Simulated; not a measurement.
## V_F in CaF2 (Fm-3m), charge 0

Aim: the structure, spin and electronic states of V_F in CaF2 (Fm-3m) with charge 0. The model is a cell of 192 host atoms with 1 F taken out.

Calculated with an electronic-structure code; plane-wave PAW DFT, PBEsol; relaxation and single points of a defect supercell.

### 1. The starting structure

The cell holds 191 atoms: 64 Ca and 127 F. Its edges and angles: a = 15.331 Å, b = 15.331 Å, c = 15.331 Å, α = 60.0°, β = 60.0°, γ = 60.0°. It derives from CaF2 (space group Fm-3m). Nearest the centre at fractional (0.312, 0.562, 0.562): Ca126 at 2.35 Å, Ca90 at 2.35 Å, Ca81 at 2.35 Å, Ca79 at 2.35 Å, F32 at 2.71 Å, F29 at 2.71 Å, F20 at 2.71 Å, F77 at 2.71 Å.

The host's dielectric constants go in as inputs: 2.32 for the electrons alone, 8.08 with the ions, computed on the host (DFPT, PBEsol).

The cell's shortest repeat is 15.3 Å.

The total moment is held at 1 μB.

### 2. Relaxation, PBEsol

Each atom starts 0.04 Å or so off its site in a random direction: a symmetric start keeps its symmetry, and would miss off-centre moves and Jahn–Teller distortions. Forces are taken at the zone centre alone. The electron count is odd, so at least one spin is unpaired; this run locks the moment at 1 μB.

The input, q0_M1.relax/input.yaml:

```yaml
crystal:
  lattice:
    - [0.0, 2.71015139, 2.71015139]
    - [2.71015139, 0.0, 2.71015139]
    - [2.71015139, 2.71015139, 0.0]
  atoms:
    - { symbol: Ca, position: [0.0, 0.0, 0.0] }
    - { symbol: F, position: [0.75, 0.75, 0.75] }
    - { symbol: F, position: [0.25, 0.25, 0.25] }
  supercell: [4, 4, 4]
  defects: [{ vacancy: 80 }]
basis:
  ecutwfc: 420
  xc_grid: 2
hamiltonian:
  xc: pbesol
  pseudopotentials: { kind: paw, paw: { folder: soft_1 }, xc_functional: pbe }
kpoints:
  mp_grid: { grid: [1, 1, 1] }
magnetization:
  spin_polarized: true
  initial_magnetization: 1
  spin_locking: { lock_magnetization: hard }
scf:
  occupations: { method: fixed }
  max_iter: 80
output:
  forces: true
  charged_corrections:
    epsilon: 2.32
    static_epsilon: 8.08
    defect_position: [0.3125, 0.5625, 0.5625]
relax:
  f_tol: 0.02
  max_steps: 60
  random_displacement: { amplitude: 0.04, seed: 8646 }
checkpoint:
  write: "../q0_M1.relax.run"
  compress: false
  write_wavefunctions: true
  write_every: 100000
```

Launch:

```bash
> dft run input.yaml --threads 32 --pin off --max-ram 84787MiB --backend cuda --events-out ev --progress --plain --runs-dir out --max-vram 78GiB
```

Numbers of over 12 decimals in the logs are rounded to 6 here.

The log of the run:

```text
[... repeated set-up lines and file paths are left out, and long positions are rounded to six places ...]
Engine: dft, aarch64-unknown-linux-gnu
Pseudopotentials: kind: paw
Pseudopotential: Ca, paw, valence charge 10, recommended cutoff 420 eV (normal), soft_1/Ca.paw
Pseudopotential: F, paw, valence charge 7, recommended cutoff 420 eV (normal), soft_1/F.paw
Functional definition: PBEsol
  exchange = pbesol_x
  correlation = pbesol_c
[...]
Crystal: 191 atoms, lattice volume = 2547.948 Å³
Basis set: ecut = 420 eV, 49805 PW (Γ), exchange–correlation on 216×216×216 points (8 copies of the dense FFT grid, shifted against one another)
Bands: 956, of which v1, the nominal top of the filled ones, is band 765 counted from 1 (764 counted from 0)
Symmetry: 1 space group operations
k-points: 1
Non-local potential: Ca, projectors of the file, l = 0: 3, l = 1: 2, l = 2: 2
Non-local potential: F, projectors of the file, l = 0: 2, l = 1: 2, l = 2: 1
PAW form: soft (Blöchl's): semilocal exchange-correlation on the pseudo side does not see the compensation charge
PAW frozen core: Ca, regenerated for the run's functional, and the local potential with it (the file was generated under x = pbe(κ = 0.804, μ = 0.219515), c = pbe(β = 0.066725))
PAW frozen core: F, regenerated for the run's functional, and the local potential with it (the file was generated under x = pbe(κ = 0.804, μ = 0.219515), c = pbe(β = 0.066725))
PAW one-centre angular grid: Ca, 110 points (default); XC on 64 Gauss nodes
PAW one-centre angular grid: F, 110 points (default); XC on 64 Gauss nodes
Initial density: superposition of atomic densities (chi_scale 0.1, normalization cell, long waves kept (reshape's long-wave potential 0.40 eV rms))
Starting moments: Σ|m| = 1 μB on 191 of 191 sites
Initial wavefunctions: pseudopotential atomic-orbital guess
[...]
Functional: x = pbesol(κ = 0.804, μ = 0.123457), c = pbesol(β = 0.046)
SCF iter   1: F=—  HF=-217063.808698 eV  |Δ(HF+E_count)|=         —  Δρ=8.75e-2 (↑8.75e-2 ↓8.72e-2)  dr2=7.43e2  dr2_m=5.93e-2  M=1.000 μB ∫|m|=1.091 μB  Hψ=5818
preconditioner: auto → Resta (q_TF=auto, 2.506 Å⁻¹)  ε∞=3.8  [insulator: Δε(μ)=0.934 eV  Ē_g=16.322 eV  n_scr=644 (ndim 8)  ℏωp=27.5 eV  f_vac=0.000  ε∞_Penn≈3.8]
spin=Collinear: Resta preconditioning applied to the charge; magnetization (m = ρ↑ − ρ↓) channel mixes plain (no charge-response kernel on spin).
SCF iter   2: F=—  HF=-216892.463971 eV  |Δ(HF+E_count)|=    1.71e2  Δρ=2.66e-2 (↑2.66e-2 ↓2.65e-2)  dr2=1.11e2  dr2_m=3.98e-2  M=1.000 μB ∫|m|=1.074 μB  Hψ=4074
[...]
SCF iter  11: F=-216852.167233 eV  HF=-216852.167233 eV  |Δ(HF+E_count)|=   8.85e-6  Δρ=2.80e-6 (↑2.80e-6 ↓2.79e-6)  dr2=4.67e-7  dr2_m=4.17e-10  M=1.000 μB ∫|m|=1.012 μB  Hψ=4985
SCF 1 converged in 11 iterations: F = -216852.167233 eV  dr2 = 4.67e-7
  greatest PAW one-centre occupation: 0.996 electrons in one spin orbital (limit 2), on the Ca atom at site 78 (counted from 0), in its partial waves of l = 0
relax step   1: F+E_penalty+E_count = -216852.16723324 eV  Δ(F+E_penalty+E_count) = +0.000e0 eV  max|allowed force component| = 5.116e-1 eV/Å  Δτ_max = 0.0000 Å  (11 SCF iters, dr2 threshold 1.00e-5 eV, accepted)
[... the SCF cycles and remarks between the steps are left out from here to the last step ...]
relax step   2: F+E_penalty+E_count = -216852.92145151 eV  Δ(F+E_penalty+E_count) = -7.542e-1 eV  max|allowed force component| = 2.063e-1 eV/Å  Δτ_max = 0.0871 Å  (6 SCF iters, dr2 threshold 1.64e-5 eV, accepted)
relax step   3: F+E_penalty+E_count = -216853.16208840 eV  Δ(F+E_penalty+E_count) = -2.406e-1 eV  max|allowed force component| = 2.005e-2 eV/Å  Δτ_max = 0.0484 Å  (7 SCF iters, dr2 threshold 2.66e-6 eV, accepted)
[...]
SCF iter   1: F=—  HF=-216853.152597 eV  |Δ(HF+E_count)|=         —  Δρ=1.70e-4 (↑1.70e-4 ↓1.69e-4)  dr2=1.48e-3  dr2_m=2.02e-6  M=1.000 μB ∫|m|=1.013 μB  Hψ=3871
[...]
SCF iter   2: F=—  HF=-216853.152320 eV  |Δ(HF+E_count)|=   2.77e-4  Δρ=1.13e-4 (↑1.13e-4 ↓1.13e-4)  dr2=6.38e-4  dr2_m=1.04e-6  M=1.000 μB ∫|m|=1.013 μB  Hψ=2041
SCF iter   3: F=—  HF=-216853.152163 eV  |Δ(HF+E_count)|=   1.56e-4  Δρ=1.61e-5 (↑1.60e-5 ↓1.61e-5)  dr2=1.16e-5  dr2_m=2.35e-8  M=1.000 μB ∫|m|=1.013 μB  Hψ=2801
SCF iter   4: F=—  HF=-216853.162906 eV  |Δ(HF+E_count)|=   1.07e-2  Δρ=5.56e-6 (↑5.56e-6 ↓5.52e-6)  dr2=1.88e-6  dr2_m=9.33e-10  M=1.000 μB ∫|m|=1.013 μB  Hψ=2899
SCF iter   5: F=—  HF=-216853.162906 eV  |Δ(HF+E_count)|=   1.56e-7  Δρ=1.69e-6 (↑1.67e-6 ↓1.69e-6)  dr2=2.25e-7  dr2_m=3.30e-10  M=1.000 μB ∫|m|=1.013 μB  Hψ=2937
SCF iter   6: F=-216853.162906 eV  HF=-216853.162906 eV  |Δ(HF+E_count)|=   6.96e-8  Δρ=4.62e-7 (↑4.59e-7 ↓4.62e-7)  dr2=1.33e-8  dr2_m=3.22e-11  M=1.000 μB ∫|m|=1.013 μB  Hψ=4181
SCF 4 converged in 6 iterations: F = -216853.162906 eV  dr2 = 1.33e-8
relax step   4: F+E_penalty+E_count = -216853.16290581 eV  Δ(F+E_penalty+E_count) = -8.174e-4 eV  max|allowed force component| = 3.809e-3 eV/Å  Δτ_max = 0.0068 Å  (6 SCF iters, accepted)
[...]
NSCF: frozen V_eff on 1 k-points
the search or the solves at the SCF's close seem to have found levels that the self-consistency loop had missed (the run counts 31). By its estimate they hold under 1e-12 electrons; where the run keeps them, the occupations were computed again with them
SCF converged after 6 iterations
Stability checked in part: among states of this total moment the steps that led to this state did not find it unstable. No probe was made; neither looks for a lower state of another moment (fixed_total_moment; see scf.lower_state_search)
Magnetization: 1.0000 μB (765.0000 up, 764.0000 down)
Absolute magnetization: 1.0164 μB (∫|ρ↑−ρ↓|, with the PAW one-centre terms)
Spin contamination: 0.0008 ħ² per cell (⟨S²⟩ above its minimum at these occupations)
Per-site moments (μB) at R_I (Å): [(5.944736632788488e-6, 0.967466), (7.490072064263065e-6, 0.966284), (3.8056635635888657e-6, 0.967518), [... 6 left out ...]
Free energy (F): -216853.162906 eV
Harris-Foulkes:  -216853.162906 eV  (|F-HF|=1.39e-8)
Internal energy: -216853.162906 eV  (E = F + TS)
E sigma→0 (E₀):  -216853.162906 eV
Fermi energy:    9.105219 (↑ 9.105219, ↓ 3.401344) eV
--- Per-component energies (eV) ---
  E_band       = -11670.057957
  E_kinetic    = 41458.944179
  E_local      = -113974.974750  (includes V_loc(G=0)·N_el)
  E_nonlocal   = 16933.912209
  E_hartree    = 40233.155156
  E_xc         = -17849.453321
  E_vxc        = -22695.379059  (∫ρ·V_xc dr)
  E_paw        = -79153.268840  (= ΣΔE_a)
  E_vpaw       = -13858.955921  (= ΣTr[D̂ρ^β])
  E_aug_tail   = 0.088493  (compensation charges beyond the density's cutoff)
  E_ewald      = -104514.559096
  E_core_change = 12.993064  (= ΣΔE_core)
  E_smearing   = -0.000000  (= −TS)
  E_closure    = 0.000000  (closes the sum)
  Σ components = -216853.162906   (vs F -216853.162906, Δ=0.00e0)
--- Forces (eV/Å), atoms counted from 1 ---
  atom   1  Ca     0.00036250    -0.00033158    -0.00000500
  atom   2  F     -0.00035088    -0.00021407    -0.00017815
  [... 4 atoms left out ...]
  [... 185 more lines of this table ...]
  max |Σ_I F_I| component: 4.62e-5 eV/Å
--- Band table (eV) ---
  k-point 0 ↑: bands = ["-32.3018", "-32.2873", "-32.2872", "-32.2871", "-32.2824", "-32.2817", "-32.2817", "-32.2816", "-32.2794", [... rest cut ...]
  k-point 0 ↓: bands = ["-32.3011", "-32.2867", "-32.2866", "-32.2864", "-32.2818", "-32.2813", "-32.2813", "-32.2813", "-32.2790", [... rest cut ...]
--- Relaxed structure (4 steps of the walk, 4 accepted, 0 SCFs on fresh bases) ---
  F+E_penalty+E_count = -216853.16290581 eV   max|allowed force component| = 3.809e-3 eV/Å
  atoms:
    - { symbol: Ca, position: [-0.000131, -0.000105, 0.000152] }
    - { symbol: F, position: [0.187274, 0.187468, 0.187721] }
    [... 4 atoms left out ...]
  [... 185 more lines of this table ...]
```

The job ended after 8.6 s (1 × NVIDIA GB200 with 32 threads of Arm Neoverse V2, shared host; peak memory 3.7 GiB).

The steps of the relaxation:

```
step  energy less that of the first step (eV)  largest force component (eV/Å)
   1                                   0.0000                          0.5116
   2                                  -0.7542                          0.2063
   3                                  -0.9949                          0.0200
   4                                  -0.9957                          0.0038
```

The atoms that moved most (Å, from the sites as typed, ahead of the random displacement, the mean shift of all atoms taken out):

```
 atom      dx      dy      dz  length
 Ca90   0.018  -0.018   0.018   0.032
Ca126  -0.018   0.018   0.018   0.032
 Ca79  -0.018  -0.018  -0.018   0.031
 Ca81   0.018   0.018  -0.018   0.031
  F77   0.000   0.000  -0.026   0.026
  F32  -0.026   0.000   0.000   0.026
  F68   0.000  -0.025   0.000   0.025
  F29   0.000   0.025   0.000   0.025
```

The largest force component ends at 0.0038 eV/Å, within the tolerance of 0.02 eV/Å. The energy fell by 1.00 eV, counted from the randomly displaced start.

The atoms nearest to the centre after the run:

```
 atom  distance (Å)
Ca126         2.376
 Ca90         2.378
 Ca79         2.380
 Ca81         2.380
  F77         2.682
  F65         2.684
  F68         2.685
  F29         2.685
  F32         2.685
  F20         2.688
```

### 3. Single point

The input, q0_M1.gamma/input.yaml:

```yaml
crystal:
  checkpoint: "../q0_M1.relax.run"
  host: checkpoint
basis:
  ecutwfc: 420
  xc_grid: 2
hamiltonian:
  xc: pbesol
  pseudopotentials: { kind: paw, paw: { folder: soft_1 }, xc_functional: pbe }
kpoints:
  mp_grid: { grid: [1, 1, 1] }
magnetization:
  spin_polarized: true
  initial_magnetization: 1
  spin_locking: { lock_magnetization: hard }
scf:
  occupations: { method: fixed }
  max_iter: 80
output:
  forces: true
  charged_corrections:
    epsilon: 2.32
    static_epsilon: 8.08
    defect_position: [0.3125, 0.5625, 0.5625]
  eigenvalues: true
checkpoint:
  read: "../q0_M1.relax.run"
  write: "../q0_M1.gamma.run"
  compress: false
  write_wavefunctions: false
  write_every: 100000
```

The log of the run:

```text
[...]
crystal.checkpoint: the structure is that of <dir>, a `relax` run, at its step 4: its result, under pbesol at a charge of 0 e; 191 atoms read, 0 with a starting moment; crystal.structure_sha256 for this input is
[...]
device memory: the entry about to start is reckoned to put 13.2 GiB on a device that reports 169.7 GiB free (of which the cap on the GPU budget leaves the run 78.0 GiB)
GPU FFT provider: cuFFT
GPU libraries: cuBLAS 13.8.1, cuFFT 12.4.0, cuSOLVER 12.3.2
GPU matrix products: emulated (plane waves: as basis.precision tells), large ones in fixed point in workspaces of 1.00 GiB
Crystal: 191 atoms, lattice volume = 2547.948 Å³
Basis set: ecut = 420 eV, 49805 PW (Γ), exchange–correlation on 216×216×216 points (8 copies of the dense FFT grid, shifted against one another)
Bands: 956, of which v1, the nominal top of the filled ones, is band 765 counted from 1 (764 counted from 0)
Symmetry: 1 space group operations
[...]
k-points: 1
[...]
Stability of the state it starts from, as read at its close in the collinear treatment: not read negative (Ritz values of 1 − χ₀K, real part plus size of imaginary part, from 1.1 to 1.5, by its mixing steps under no symmetry); [...]
Starting moments: Σ|m| = 1 μB on 191 of 191 sites; this step starts from the density that it was given
[...]
GPU buffer pool allocated for 1259712 grid points (all kernels)
GPU transforms: local potential and band sums: pruned to the plane-wave sphere, on 108×108×108
[...]
SCF iter   1: F=—  HF=-216853.162906 eV  |Δ(HF+E_count)|=         —  Δρ=4.62e-7 (↑4.59e-7 ↓4.62e-7)  dr2=1.32e-8  dr2_m=3.22e-11  M=1.000 μB ∫|m|=1.013 μB  Hψ=4640
[...]
SCF iter   2: F=-216853.162906 eV  HF=-216853.162906 eV  |Δ(HF+E_count)|=   5.47e-9  Δρ=3.36e-7 (↑3.33e-7 ↓3.36e-7)  dr2=8.18e-9  dr2_m=1.87e-11  M=1.000 μB ∫|m|=1.013 μB  Hψ=2613
SCF 1 converged in 2 iterations: F = -216853.162906 eV  dr2 = 8.18e-9
[...]
SCF converged after 2 iterations
[...]
Magnetization: 1.0000 μB (765.0000 up, 764.0000 down)
Absolute magnetization: 1.0164 μB (∫|ρ↑−ρ↓|, with the PAW one-centre terms)
[...]
Per-site moments (μB) at R_I (Å): [(5.951188331920243e-6, 0.967466), (7.531807681081607e-6, 0.966284), (3.799016666676898e-6, 0.967518), [... 6 left out ...]
Free energy (F): -216853.162906 eV
[...]
Internal energy: -216853.162906 eV  (E = F + TS)
E sigma→0 (E₀):  -216853.162906 eV
Fermi energy:    9.105219 (↑ 9.105219, ↓ 3.401345) eV
[...]
--- Forces (eV/Å), atoms counted from 1 ---
  atom   1  Ca     0.00036721    -0.00033443    -0.00000524
  atom   2  F     -0.00035135    -0.00021239    -0.00017758
  [... 4 atoms left out ...]
  [... 185 more lines of this table ...]
  max |Σ_I F_I| component: 8.89e-5 eV/Å
--- Band table (eV) ---
[...]
```

Run time: 3 s. Hardware: 1 × NVIDIA GB200 with 32 threads; peak memory 2.5 GiB; 8.1 s of CPU time.

The largest moments in the atoms' spheres: Ca79 0.03, Ca81 0.03, Ca126 0.03, Ca90 0.03, F65 0.01, F20 0.01 μB.

### 4. Single point

The energy is taken again at one point at (¼, ¼, ¼), on the same structure. This run also reports how far each state near the gap is spread, and the spin density at the nuclei.

The sampling is now one point at (¼, ¼, ¼).

q0_M1.quarter/input.yaml, as its differences from q0_M1.gamma/input.yaml of step 3:

```diff
@@ -10,3 +10,3 @@
 kpoints:
-  mp_grid: { grid: [1, 1, 1] }
+  mp_grid: { grid: [1, 1, 1], shift: [0.25, 0.25, 0.25] }
 magnetization:
@@ -25,5 +25,7 @@
   eigenvalues: true
+  eigenstates: { localisation: true }
+  efg: {}
 checkpoint:
   read: "../q0_M1.relax.run"
-  write: "../q0_M1.gamma.run"
+  write: "../q0_M1.quarter.run"
   compress: false
```

The log of the run:

```text
[...]
GPU FFT provider: cuFFT
GPU libraries: cuBLAS 13.8.1, cuFFT 12.4.0, cuSOLVER 12.3.2
[...]
Crystal: 191 atoms, lattice volume = 2547.948 Å³
Basis set: ecut = 420 eV, 49805 PW (Γ), exchange–correlation on 216×216×216 points (8 copies of the dense FFT grid, shifted against one another)
Bands: 956, of which v1, the nominal top of the filled ones, is band 765 counted from 1 (764 counted from 0)
Symmetry: 1 space group operations
[...]
k-points: 1
[...]
GPU buffer pool allocated for 1259712 grid points (all kernels)
[...]
iter 1 solved again at ethr=1.05e-8 eV; its pass at ethr=3.10e-3 eV (dr2=1.61e-4 eV) is discarded
[...]
SCF iter   5: F=-216853.165776 eV  HF=-216853.165776 eV  |Δ(HF+E_count)|=   4.00e-7  Δρ=3.59e-7 (↑3.59e-7 ↓3.11e-7)  dr2=8.69e-9  dr2_m=7.03e-10  M=1.000 μB ∫|m|=1.013 μB  Hψ=4819
SCF 1 converged in 5 iterations: F = -216853.165776 eV  dr2 = 8.69e-9
[...]
SCF converged after 5 iterations
Magnetization: 1.0000 μB (765.0000 up, 764.0000 down)
Absolute magnetization: 1.0158 μB (∫|ρ↑−ρ↓|, with the PAW one-centre terms)
[...]
Per-site moments (μB) at R_I (Å): [(3.4825644715275456e-6, 0.967466), (6.2010857641500996e-6, 0.966284), (3.894629993931773e-6, 0.967518), [... 6 left out ...]
Free energy (F): -216853.165776 eV
[...]
Internal energy: -216853.165776 eV  (E = F + TS)
E sigma→0 (E₀):  -216853.165776 eV
Fermi energy:    9.115735 (↑ 9.115735, ↓ 3.370491) eV
[...]
--- Forces (eV/Å), atoms counted from 1 ---
  atom   1  Ca     0.00040586    -0.00028756     0.00004632
  atom   2  F     -0.00009966    -0.00013018    -0.00009632
  [... 4 atoms left out ...]
  [... 185 more lines of this table ...]
  max |Σ_I F_I| component: 4.98e-6 eV/Å
--- PAW observables at the nuclei: V_zz in 10²¹ V/m², potentials from the cell's mean, atoms counted from 1 ---
  [...]
--- Band table (eV) ---
[...]
```

Run time: 12 s. Hardware: 1 × NVIDIA GB200 with 32 threads; peak memory 3.2 GiB; 3.1 min of CPU time.

Reading the cycles: dr2 is the Hartree energy of the density residual (eV), the measure of convergence; HF is the Harris–Foulkes estimate of the energy, which meets the free energy F at convergence.

Under PBEsol at one point at (¼, ¼, ¼) the largest force component on this structure is 0.01 eV/Å.

(Continued in part 2 of 2.)

[Logs are printed without paths, hosts, clocks, repeated set-up lines and the standing remarks that a program may print on its own settings, such as how far it seeks lower states.]

[Hosts, paths, dates, database ids (printed as entryN), source tags and the programs' standing remarks are cut or masked in the printed files.]

[A defect's name tells the site on which it was built; relaxed atoms can leave that site.]

[For some hosts the program warned that the k-mesh of the response run may be too coarse for force constants and the static dielectric constant; such warnings are not shown here.]
